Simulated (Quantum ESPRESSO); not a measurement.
# Band extrema and thermoelectric coefficients of SiO2, part 3 of 7

Wanted: the gap, valleys, effective masses and constant-relaxation-time transport of SiO2.

Quantum ESPRESSO 7.5; DFT PBEsol, scalar-relativistic, plane waves, GBRV ultrasoft pseudopotentials.

So far, gap on the ground-state mesh (eV): step 2 (a first look on a coarse mesh) 5.63; step 3 (relaxing cell and atoms, occupations fixed, SCF threshold …) 5.59. The relaxed cell has a = 5.028, c = 7.002 Å (conventional setting).

## Step 4: Ground state

The self-consistent density of the unstrained cell, on which its band runs build.

File scf.in:

```
&control
   calculation = 'scf'
   prefix = 'x'
   outdir = './tmp'
   pseudo_dir = './pseudo'
   tprnfor = .true.
   tstress = .true.
/
&system
   ibrav = 0
   nat = 12
   ntyp = 2
   ecutwfc = 45.0
   ecutrho = 270.0
   occupations = 'fixed'
   nbnd = 34
/
&electrons
   conv_thr = 1.0d-12
   mixing_beta = 0.7
   electron_maxstep = 100
/
ATOMIC_SPECIES
 Si     28.0850  Si.upf
 O      15.9990  O.upf
CELL_PARAMETERS angstrom
     5.028090426    0.000000000    0.000000000
     0.000000000    5.028090426    0.000000000
     0.000000000    0.000000000    7.002093355
ATOMIC_POSITIONS crystal
 Si     0.798537069   0.798537069   0.500000000
 Si     0.701462931   0.298537069   0.250000000
 Si     0.201462931   0.201462931   0.000000000
 Si     0.298537069   0.701462931   0.750000000
 O      0.260611201   0.397178757   0.821159965
 O      0.102821243   0.760611201   0.571159965
 O      0.739388799   0.602821243   0.321159965
 O      0.897178757   0.239388799   0.071159965
 O      0.760611201   0.102821243   0.428840035
 O      0.602821243   0.739388799   0.678840035
 O      0.239388799   0.897178757   0.928840035
 O      0.397178757   0.260611201   0.178840035
K_POINTS automatic
 4 4 4 0 0 0
```

Started as:

```
$ OMP_NUM_THREADS=1 mpirun -n 4 pw.x -nk 4 -in scf.in > scf.out
```

What it wrote:

```text
[banner, memory and clock lines left out]
Program PWSCF v.7.5

     Message from routine setup:
     using ibrav=0 with symmetry is DISCOURAGED, use correct ibrav instead

     G-vector sticks info

     bravais-lattice index     =            0
     lattice parameter (alat)  =       9.5017  a.u.
     unit-cell volume          =    1194.6224 (a.u.)^3
     number of atoms/cell      =           12
     number of atomic types    =            2
     number of electrons       =        64.00
     number of Kohn-Sham states=           34
     kinetic-energy cutoff     =      45.0000  Ry
     charge density cutoff     =     270.0000  Ry
     scf convergence threshold =      1.0E-12
     mixing beta               =       0.7000
     number of iterations used =            8  plain     mixing
     Exchange-correlation= SLA  PW   PSX  PSC
                           (   1   4  10   8   0   0   0)

     celldm(1)=   9.501714  celldm(2)=   0.000000  celldm(3)=   0.000000
     celldm(4)=   0.000000  celldm(5)=   0.000000  celldm(6)=   0.000000

     crystal axes: (cart. coord. in units of alat)
               a(1) = (   1.000000   0.000000   0.000000 )
               a(2) = (   0.000000   1.000000   0.000000 )
               a(3) = (   0.000000   0.000000   1.392595 )

     reciprocal axes: (cart. coord. in units 2 pi/alat)
               b(1) = (  1.000000  0.000000  0.000000 )
               b(2) = (  0.000000  1.000000  0.000000 )
               b(3) = (  0.000000  0.000000  0.718084 )

     PseudoPot. # 1 for Si read from file:
     ./pseudo/Si.upf
     Pseudo is Ultrasoft + core correction, Zval =  4.0
     Using radial grid of  899 points,  6 beta functions with:
                l(1) =   0
                l(2) =   0
                l(3) =   1
                l(4) =   1
                l(5) =   2
                l(6) =   2
     Q(r) pseudized with  8 coefficients,  rinner =    0.900   0.900   0.900
                                                       0.900   0.900

     PseudoPot. # 2 for O  read from file:
     ./pseudo/O.upf
     Pseudo is Ultrasoft + core correction, Zval =  6.0
     Using radial grid of  737 points,  5 beta functions with:
                l(1) =   0
                l(2) =   0
                l(3) =   1
                l(4) =   1
                l(5) =   2
     Q(r) pseudized with  8 coefficients,  rinner =    0.900   0.900   0.900
                                                       0.900   0.900

     atomic species   valence    mass     pseudopotential
     Si                4.00    28.08500     Si( 1.00)
     O                 6.00    15.99900     O ( 1.00)

      8 Sym. Ops. (no inversion) found ( 6 have fractional translation)

   Cartesian axes

     site n.     atom                  positions (alat units)
         1        Si     tau(   1) = (   0.7985371   0.7985371   0.6962975  )
         2        Si     tau(   2) = (   0.7014629   0.2985371   0.3481487  )
         3        Si     tau(   3) = (   0.2014629   0.2014629   0.0000000  )
         4        Si     tau(   4) = (   0.2985371   0.7014629   1.0444462  )
         5        O      tau(   5) = (   0.2606112   0.3971788   1.1435432  )
         6        O      tau(   6) = (   0.1028212   0.7606112   0.7953945  )
         7        O      tau(   7) = (   0.7393888   0.6028212   0.4472457  )
         8        O      tau(   8) = (   0.8971788   0.2393888   0.0990970  )
         9        O      tau(   9) = (   0.7606112   0.1028212   0.5972005  )
        10        O      tau(  10) = (   0.6028212   0.7393888   0.9453492  )
        11        O      tau(  11) = (   0.2393888   0.8971788   1.2934979  )
        12        O      tau(  12) = (   0.3971788   0.2606112   0.2490517  )

     number of k points=    18
                       cart. coord. in units 2pi/alat
        k(    1) = (   0.0000000   0.0000000   0.0000000), wk =   0.0312500
        k(    2) = (   0.0000000   0.0000000   0.1795210), wk =   0.0625000
        k(    3) = (   0.0000000   0.0000000  -0.3590419), wk =   0.0312500
        k(    4) = (   0.0000000   0.2500000   0.0000000), wk =   0.1250000
        k(    5) = (   0.0000000   0.2500000   0.1795210), wk =   0.2500000
        k(    6) = (   0.0000000   0.2500000  -0.3590419), wk =   0.1250000
        k(    7) = (   0.0000000  -0.5000000   0.0000000), wk =   0.0625000
        k(    8) = (   0.0000000  -0.5000000   0.1795210), wk =   0.1250000
        k(    9) = (   0.0000000  -0.5000000  -0.3590419), wk =   0.0625000
        k(   10) = (   0.2500000   0.2500000   0.0000000), wk =   0.1250000
        k(   11) = (   0.2500000   0.2500000   0.1795210), wk =   0.2500000
        k(   12) = (   0.2500000   0.2500000  -0.3590419), wk =   0.1250000
        k(   13) = (   0.2500000  -0.5000000   0.0000000), wk =   0.1250000
        k(   14) = (   0.2500000  -0.5000000   0.1795210), wk =   0.2500000
        k(   15) = (   0.2500000  -0.5000000  -0.3590419), wk =   0.1250000
        k(   16) = (  -0.5000000  -0.5000000   0.0000000), wk =   0.0312500
        k(   17) = (  -0.5000000  -0.5000000   0.1795210), wk =   0.0625000
        k(   18) = (  -0.5000000  -0.5000000  -0.3590419), wk =   0.0312500

     Dense  grid:    89561 G-vectors     FFT dimensions: (  50,  50,  72)

     Smooth grid:    48729 G-vectors     FFT dimensions: (  48,  48,  60)

     Check: negative core charge=   -0.000002

     Initial potential from superposition of free atoms

     starting charge      63.9974, renormalised to      64.0000
     Starting wfcs are   48 randomized atomic wfcs

     per-process dynamical memory:    85.4 Mb

     Self-consistent Calculation

     iteration #  1     ecut=    45.00 Ry     beta= 0.70
     Davidson diagonalization with overlap
     ethr =  1.00E-02,  avg # of iterations =  2.0

     total energy              =    -296.09033504 Ry
     estimated scf accuracy    <       3.08239611 Ry

     iteration #  2     ecut=    45.00 Ry     beta= 0.70
     Davidson diagonalization with overlap
     ethr =  4.82E-03,  avg # of iterations =  2.2

     total energy              =    -297.14332155 Ry
     estimated scf accuracy    <       1.83034307 Ry

     iteration #  3     ecut=    45.00 Ry     beta= 0.70
     Davidson diagonalization with overlap
     ethr =  2.86E-03,  avg # of iterations =  2.0

     total energy              =    -297.38567815 Ry
     estimated scf accuracy    <       0.03241953 Ry

     iteration #  4     ecut=    45.00 Ry     beta= 0.70
     Davidson diagonalization with overlap
     ethr =  5.07E-05,  avg # of iterations =  5.7

     total energy              =    -297.40371348 Ry
     estimated scf accuracy    <       0.03171566 Ry

[...]
Davidson diagonalization with overlap
     ethr =  1.97E-08,  avg # of iterations =  4.7

     total energy              =    -297.40547435 Ry
     estimated scf accuracy    <       0.00001599 Ry

     iteration #  9     ecut=    45.00 Ry     beta= 0.70
     Davidson diagonalization with overlap
     ethr =  1.97E-08,  avg # of iterations =  1.0

     total energy              =    -297.40547176 Ry
     estimated scf accuracy    <       0.00000652 Ry

     iteration # 10     ecut=    45.00 Ry     beta= 0.70
     Davidson diagonalization with overlap
     ethr =  1.02E-08,  avg # of iterations =  2.0

     total energy              =    -297.40547279 Ry
     estimated scf accuracy    <       0.00000011 Ry

     iteration # 11     ecut=    45.00 Ry     beta= 0.70
     Davidson diagonalization with overlap
     ethr =  1.70E-10,  avg # of iterations =  2.8

     total energy              =    -297.40547283 Ry
     estimated scf accuracy    <          1.4E-09 Ry

     iteration # 12     ecut=    45.00 Ry     beta= 0.70
     Davidson diagonalization with overlap
     ethr =  2.25E-12,  avg # of iterations =  5.2

     total energy              =    -297.40547282 Ry
     estimated scf accuracy    <       0.00000001 Ry

     iteration # 13     ecut=    45.00 Ry     beta= 0.70
     Davidson diagonalization with overlap
     ethr =  2.25E-12,  avg # of iterations =  3.0

     total energy              =    -297.40547283 Ry
     estimated scf accuracy    <          9.3E-12 Ry

     iteration # 14     ecut=    45.00 Ry     beta= 0.70
     Davidson diagonalization with overlap
     ethr =  1.00E-13,  avg # of iterations =  3.0

     total energy              =    -297.40547283 Ry
     estimated scf accuracy    <          2.4E-10 Ry

     iteration # 15     ecut=    45.00 Ry     beta= 0.70
     Davidson diagonalization with overlap
     ethr =  1.00E-13,  avg # of iterations =  2.0

     total energy              =    -297.40547283 Ry
     estimated scf accuracy    <          2.3E-11 Ry

     iteration # 16     ecut=    45.00 Ry     beta= 0.70
     Davidson diagonalization with overlap
     ethr =  1.00E-13,  avg # of iterations =  2.0

     total energy              =    -297.40547283 Ry
     estimated scf accuracy    <          1.0E-12 Ry

     iteration # 17     ecut=    45.00 Ry     beta= 0.70
     Davidson diagonalization with overlap
     ethr =  1.00E-13,  avg # of iterations =  1.0

     End of self-consistent calculation

          k = 0.0000 0.0000 0.0000 (  6081 PWs)   bands (ev):

   -18.2142 -17.3200 -17.3200 -16.1557 -16.1184 -16.1160 -16.1022 -16.1022
    -8.4500  -6.3279  -6.3279  -4.7047  -4.6058  -4.6058  -4.1176  -3.9626
    -1.8616  -1.8505  -1.8505  -1.2962  -1.2177  -0.9435  -0.7411  -0.6897
    -0.6897  -0.2275  -0.2275  -0.1555   0.3907   0.7816   0.7816   1.0715
     6.6570   9.7411

          k = 0.0000 0.0000 0.1795 (  6088 PWs)   bands (ev):

   -18.1517 -17.6833 -16.9202 -16.2612 -16.1155 -16.1143 -16.1050 -16.1038
    -8.2727  -7.0943  -5.6215  -4.7989  -4.5771  -4.4998  -4.2194  -4.0643
    -1.8179  -1.8052  -1.7347  -1.2438  -1.1499  -0.9221  -0.8963  -0.7680
    -0.7287  -0.6081  -0.0243   0.2148   0.4363   0.5914   0.7480   0.9585
     6.9992   8.9940

          k = 0.0000 0.0000-0.3590 (  6084 PWs)   bands (ev):

   -17.9695 -17.9695 -16.5418 -16.5418 -16.1100 -16.1100 -16.1093 -16.1093
    -7.7854  -7.7854  -5.0960  -5.0960  -4.4231  -4.4231  -4.2909  -4.2909
    -1.7643  -1.7643  -1.4390  -1.4390  -0.9937  -0.9937  -0.8418  -0.8418
    -0.8360  -0.8360   0.2646   0.2646   0.5451   0.5451   0.6771   0.6771
     7.8825   7.8825

          k = 0.0000 0.2500 0.0000 (  6098 PWs)   bands (ev):

   -18.0889 -17.4510 -17.1694 -16.3174 -16.1634 -16.1450 -16.1136 -16.1036
    -8.1268  -6.6515  -5.9863  -4.7745  -4.5741  -4.4825  -4.1705  -3.9998
    -2.1105  -1.7545  -1.6657  -1.2332  -1.1980  -1.1463  -0.9272  -0.6710
    -0.5526  -0.4749  -0.1721  -0.0075   0.3324   0.5891   0.7240   0.8898
     7.2779   9.8447

          k = 0.0000 0.2500 0.1795 (  6079 PWs)   bands (ev):

[...]
7.5495   9.2256

          k = 0.0000 0.2500-0.3590 (  6074 PWs)   bands (ev):

[...]
8.2794   8.2794

          k = 0.0000-0.5000 0.0000 (  6108 PWs)   bands (ev):

[...]
8.6572   8.6572

          k = 0.0000-0.5000 0.1795 (  6106 PWs)   bands (ev):

[...]
8.7667   8.7668

          k = 0.0000-0.5000-0.3590 (  6088 PWs)   bands (ev):

[...]
8.9119   8.9119

          k = 0.2500 0.2500 0.0000 (  6082 PWs)   bands (ev):

[...]
7.8328   9.7472

          k = 0.2500 0.2500 0.1795 (  6091 PWs)   bands (ev):

[...]
8.0665   9.3990

          k = 0.2500 0.2500-0.3590 (  6102 PWs)   bands (ev):

[...]
8.6798   8.6798

          k = 0.2500-0.5000 0.0000 (  6088 PWs)   bands (ev):

[...]
9.0291   9.0291

          k = 0.2500-0.5000 0.1795 (  6098 PWs)   bands (ev):

[...]
9.1524   9.1524

          k = 0.2500-0.5000-0.3590 (  6100 PWs)   bands (ev):

[...]
9.3271   9.3271

          k =-0.5000-0.5000 0.0000 (  6052 PWs)   bands (ev):

[...]
9.6353   9.6353

          k =-0.5000-0.5000 0.1795 (  6100 PWs)   bands (ev):

   -17.2944 -17.2944 -17.2836 -17.2836 -16.1751 -16.1751 -16.1678 -16.1678
    -6.4055  -6.4055  -6.3280  -6.3280  -4.0239  -4.0239  -3.9271  -3.9271
    -1.9027  -1.9027  -1.8216  -1.8216  -1.2829  -1.2829  -1.1802  -1.1802
    -0.2823  -0.2823  -0.2509  -0.2509   0.4519   0.4519   0.4935   0.4935
     9.8055   9.8065

          k =-0.5000-0.5000-0.3590 (  6120 PWs)   bands (ev):

   -17.2886 -17.2886 -17.2886 -17.2886 -16.1722 -16.1722 -16.1722 -16.1722
    -6.3586  -6.3586  -6.3586  -6.3586  -3.9955  -3.9955  -3.9955  -3.9955
    -1.8929  -1.8929  -1.8929  -1.8929  -1.1579  -1.1579  -1.1579  -1.1579
    -0.2721  -0.2721  -0.2721  -0.2721   0.4428   0.4428   0.4428   0.4428
    10.1437  10.1437

     highest occupied, lowest unoccupied level (ev):     1.0715    6.6570

!    total energy              =    -297.40547283 Ry
     estimated scf accuracy    <          6.1E-14 Ry

     The total energy is the sum of the following terms:
     one-electron contribution =    -185.85115790 Ry
     hartree contribution      =     123.46211089 Ry
     xc contribution           =     -76.21488084 Ry
     ewald contribution        =    -158.80154498 Ry

     convergence has been achieved in  17 iterations

     Forces acting on atoms (cartesian axes, Ry/au):

     atom    1 type  1   force =    -0.00001922   -0.00001922   -0.00000000
     atom    2 type  1   force =     0.00001922   -0.00001922   -0.00000000
     atom    3 type  1   force =     0.00001922    0.00001922   -0.00000000
     atom    4 type  1   force =    -0.00001922    0.00001922    0.00000000
     atom    5 type  2   force =    -0.00000864   -0.00002008    0.00002639
     atom    6 type  2   force =     0.00002008   -0.00000864    0.00002639
     atom    7 type  2   force =     0.00000864    0.00002008    0.00002639
     atom    8 type  2   force =    -0.00002008    0.00000864    0.00002639
     atom    9 type  2   force =    -0.00000864    0.00002008   -0.00002639
     atom   10 type  2   force =     0.00002008    0.00000864   -0.00002639
     atom   11 type  2   force =     0.00000864   -0.00002008   -0.00002639
     atom   12 type  2   force =    -0.00002008   -0.00000864   -0.00002639

     Total force =     0.000111     Total SCF correction =     0.000000

     Computing stress (Cartesian axis) and pressure

          total   stress  (Ry/bohr**3)                   (kbar)     P=       -0.56
  -0.00000453   0.00000000   0.00000000           -0.67        0.00        0.00
   0.00000000  -0.00000453   0.00000000            0.00       -0.67        0.00
   0.00000000   0.00000000  -0.00000230            0.00        0.00       -0.34

     XML data file, charge density, pseudopotentials, collected wavefunctions
```

Elapsed: 51 s, on 4 MPI ranks of Arm Neoverse V1, shared host; peak memory 0.22 GiB; 3.4 min of CPU time.

At this level the gap is 5.59 eV on the k-mesh of the self-consistent run, which can miss the band edges.

(Continued in part 4 of 7.)

[Launcher and loader lines and one remark on files are left out of these logs.]

[Logs are printed without paths, hosts, clocks, repeated set-up lines and the standing remarks that a program may print on its own settings, such as how far it seeks lower states.]

[Hosts, paths, dates, database ids (printed as entryN), source tags and the programs' standing remarks are cut or masked in the printed files.]
